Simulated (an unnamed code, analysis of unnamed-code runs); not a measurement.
# A hop of H in BaZrO3 (Pm-3m), charge +1, part 2 of 2

Aim: the barrier of one jump in BaZrO3 (Pm-3m) at charge +1: H turning about O. The model is a cell of 80 host atoms with 1 H put in; H is the atom that moves.

unnamed code; plane-wave PAW DFT, PBEsol; nudged elastic band between two relaxed defect structures at fixed charge in a uniform background.

So far, barrier backward (eV): step 4 (nudged elastic band, charge +1) 0.147.

## Step 5: Single point at the top of the path, PBEsol

A single point at the top of the band gives the levels near the gap and the populations there.

This step: plane-wave PAW DFT, PBEsol; single point of a defect supercell on a structure of the PBEsol path.

qp1_c80k1s.top.probe/input.yaml reads:

```yaml
crystal:
  lattice:
    - [0.0, 8.36127347, 8.36127347]
    - [8.36127347, 0.0, 8.36127347]
    - [8.36127347, 8.36127347, 0.0]
  atoms:
    - { symbol: Ba, position: [-0.00109488, -0.0002492, 1.254e-05] }
    - { symbol: Ba, position: [0.24921498, 0.24835552, 0.24595689] }
[... 1 atom line left out ...]
    - { symbol: Zr, position: [0.36543431, 0.38445022, 0.36350539] }
[... 7 atom lines left out ...]
    - { symbol: Ba, position: [0.23426932, 0.24911076, 0.76500151] }
[... 5 atom lines left out ...]
    - { symbol: O, position: [0.26662706, 0.23650999, 0.51216957] }
[... 21 atom lines left out ...]
    - { symbol: O, position: [0.26669056, 0.48113689, 0.51336676] }
[... 8 atom lines left out ...]
    - { symbol: O, position: [0.48721242, 0.26264055, 0.2370465] }
[... 3 atom lines left out ...]
    - { symbol: Zr, position: [0.63534219, 0.11442001, 0.63348557] }
[... 1 atom line left out ...]
    - { symbol: O, position: [0.52526774, 0.24866107, 0.47392706] }
[... 1 atom line left out ...]
    - { symbol: O, position: [0.4863936, 0.01663256, 0.73283255] }
[... 1 atom line left out ...]
    - { symbol: O, position: [0.48621161, 0.26234505, 0.73229441] }
[... 7 atom lines left out ...]
    - { symbol: O, position: [0.48697363, 0.5110905, 0.23841464] }
[... 3 atom lines left out ...]
    - { symbol: Ba, position: [0.50025185, 0.50092951, 0.49885422] }
[... 9 atom lines left out ...]
    - { symbol: H, position: [0.44249852, 0.24922094, 0.55588459] }
total_charge: 1
basis:
  ecutwfc: 420
  xc_grid: 2
hamiltonian:
  xc: pbesol
kpoints:
  mp_grid: { grid: [1, 1, 1], shift: [0.25, 0.25, 0.25] }
scf:
  occupations: { method: fixed }
  max_iter: 120
output:
  forces: true
  eigenvalues: true
  eigenstates: { localisation: true }
  populations: true
  write_density: true
  write_potential: true
  volumetric_format: npy
  elf: true
checkpoint:
  write: "../qp1_c80k1s.top.probe.run"
  compress: false
  write_wavefunctions: false
  write_every: 100000
```

Started as:

```
dft run input.yaml --threads 8 --pin off --max-ram 14131MiB --backend cpu --events-out ev --progress --plain --runs-dir out
```

Wall time 28 s (8 threads of Arm Neoverse V2, shared host); peak memory 2.7 GiB.

This step gave:

| Property | Result |
| --- | --- |
| free energy | -186953.8908 eV |

From eigenstates.tsv, first k-point; energies on the run's zero. The participation number counts the atoms that a state is spread over, of 81; bands count from 0.

```csv
spin,band,energy (eV),occupation,participation,largest share on,share
both,314,9.528,2.00,30.2,O25,0.08
both,315,9.560,2.00,37.0,O25,0.06
both,316,9.638,2.00,36.1,O75,0.05
both,317,9.652,2.00,33.8,O5,0.05
both,318,9.658,2.00,36.3,O59,0.04
both,319,9.693,2.00,34.2,O18,0.04
both,320,13.151,0.00,41.8,Zr3,0.04
both,321,13.173,0.00,39.9,Zr54,0.05
both,322,13.198,0.00,40.2,Zr3,0.05
both,323,13.448,0.00,34.3,Zr43,0.04
both,324,13.474,0.00,32.8,Zr74,0.06
```

Under PBEsol at one point at (¼, ¼, ¼), the highest filled state is spread over 34 of 81 atoms, and the lowest empty one, 3.46 eV above it, is spread over 42 of 81 atoms.

Löwdin populations of the atoms near the centre, and their excess over far atoms of the same element, which can also hold differences between inequivalent host sites (the log counts sites from 0):

```csv
atom,distance from the centre (Å),electrons,excess
H81,0.71,0.681,-
O55,1.06,6.797,-0.063
Zr4,1.64,10.805,0.001
O40,2.07,6.862,0.002
O18,2.09,6.862,0.002
Ba12,2.73,8.187,-0.010
O67,2.92,6.850,-0.011
O49,2.94,6.851,-0.009
```

ELF in the ac plane at fractional y = 0.292, through the centre, with atoms of Ba and O and H within 0.45 Å of it. It is the smooth field of the valence electrons, not physical close to the nuclei.

Ten even steps from '0' (0.04) to '9' (0.87), each cell a mean:
```
897203799851114899851168997211379
997300268842553489962014786245426
454101112321476226741000133125641
000158863000123201111366410001321
310389999610245431002899984013555
861179647950389886302897589414898
885138977993169879720598559822698
997202799994027899840058999950268
554100024552001467630001478730013
000002321000021001100133111100010
420015887410168631000378752001466
874004899851037887510379986101589
888401689861003889961048997211279
998610157742331499983003686236426
476300001211353137751000022125641
011014541000122100100255300001321
310169998510255542002899973013555
861169867961389887302897688405898
885128964894158879720598459822798
986203898997116899840059989950268
554100147885100356520002578740013
000002311110000001100132111100111
410026886300025642000478751002576
873016999730037887410489986102699
```
Columns run along a (11.8 Å), rows up along c (11.8 Å). Atoms in or near the plane, at fractional coordinates: Ba at (0.25, 0.25), O at (0.01, 0.99), O at (0.99, 0.24), Ba at (0.23, 0.77), O at (0.02, 0.48), O at (0.99, 0.74), Ba at (0.76, 0.24), O at (0.49, 0.24), Ba at (0.75, 0.75), O at (0.53, 0.47), O at (0.49, 0.73), H at (0.44, 0.56).

Electrostatic potential energy in the ac plane at fractional y = 0.292, through the centre, with atoms of Ba and O and H within 0.45 Å of it. With pseudopotentials it is smooth inside the atoms' cores, unlike the true potential.

Values in eV, 13 rows by 16 columns, each cell a mean:
```
 -9  13  14   7  -1   2  -3  -1  -9  13  14   7  -2   2  -3  -3
 11  12   7   9  12   6 -11  -2  10  13  10  10  12   6 -10   0
 11   9 -13 -20  -3  11   9   1  12  11  -4 -17  -4  10   9   0
 -7  13  -2 -23 -20   5  11 -20  -4  14   2 -22 -24  -1  12 -14
 10  14  13   6   0   7  12  11   8  14  13   5  -6   2  12  13
 13  12  14  12  13  12   7   9  13  13  14  12  12  12  14  14
 -8  13  14   4  -3   9   8  -3  -5  13  14   2  -2   7   8  -4
 -2  12  14  14  11   3  -5   4  -4  10  14  14  11   2 -13   0
 11  12   4   1   9  10   2   5  12  12   5   1   9  10   2   2
  4  12  -7 -25 -15   8   9 -15   5  12  -4 -24 -17   6  11 -14
 -1  14   8 -13 -21  -1  13  -1  -2  14   9 -12 -22  -4  12   3
 13  13  14  12   6   9  13  15  13  13  14  12   6   8  13  14
  9  13  14   1   7  11  13   9  11  13  14   1   7  11  12   4
```
Columns run along a (11.8 Å; values clipped at the 3rd and 97th percentile), rows up along c (11.8 Å). Atoms in or near the plane, at fractional coordinates: Ba at (0.25, 0.25), O at (0.01, 0.99), O at (0.99, 0.24), Ba at (0.23, 0.77), O at (0.02, 0.48), O at (0.99, 0.74), Ba at (0.76, 0.24), O at (0.49, 0.24), Ba at (0.75, 0.75), O at (0.53, 0.47), O at (0.49, 0.73), H at (0.44, 0.56).

Valence density in the ac plane at fractional y = 0.292, through the centre, with atoms of Ba and O and H within 0.45 Å of it. It is the smooth field of the valence electrons, not physical close to the nuclei.

Ten steps, logarithmic in the rise over the least value, from '0' (0.1 e/Å³) to '9' (4.8 e/Å³), each cell a mean:
```
975202578754445788631136886544468
775310246655665678642013566566656
443222212334676544432111123356654
212345543112355432222344321124553
421356766421345542002566653113565
742256767642358875202577676323689
974135777753247998521367667532589
764202466653124787520035677631247
343100123432001344420002355420012
111011222110111111111122222110011
321013555310135432101245542001344
753113578642135676310247875312467
986301367764334799741035776544468
886410135555554578752002455566656
454310001234565445542100122356764
222223332002355421112333210124554
410246665411356642002466653113565
742146777642358985202567766323689
974125776763247998521367667532589
764202567764224687530136677631247
343100135553100244320002455431012
111112222221000011111122222211111
320023554310023332101345542112344
752114688632135675311257875222578
```
Columns run along a (11.8 Å), rows up along c (11.8 Å). Atoms in or near the plane, at fractional coordinates: Ba at (0.25, 0.25), O at (0.01, 0.99), O at (0.99, 0.24), Ba at (0.23, 0.77), O at (0.02, 0.48), O at (0.99, 0.74), Ba at (0.76, 0.24), O at (0.49, 0.24), Ba at (0.75, 0.75), O at (0.53, 0.47), O at (0.49, 0.73), H at (0.44, 0.56).

The distance between the highest filled and the lowest empty level goes from 3.46 eV at the start to 3.46 eV at the top.

## Step 6: What came out

```
barrier forward                         : 0.15 eV
barrier backward                        : 0.15 eV
end less start                          : 0.00 eV
hop length                              : 1.23 Å
band iterations, as the log counts them : 10
```

What this shows: The top of the band lies 0.15 eV above the start and 0.15 eV above the end, which are alike in energy and neighbours. In the end relaxations the farther half of the atoms moved by 0.13 Å r.m.s. or more, so the host itself may distort at this sampling, and part of the barrier may belong to that. For hydrogen, zero-point energy and tunnelling change the rate much, so no rate follows from this barrier alone. The order of the top as a saddle was not checked for all atoms, so a bent path could be lower. No image-charge correction is applied; it largely cancels along a path if the charge stays localised alike. Limits: one k-point off the zone centre stands for the whole zone; spin–orbit coupling, which can matter with heavy atoms, is left out.

[Logs are printed without paths, hosts, clocks, repeated set-up lines and the standing remarks that a program may print on its own settings, such as how far it seeks lower states.]

[Hosts, paths, dates, database ids (printed as entryN), source tags and the programs' standing remarks are cut or masked in the printed files.]
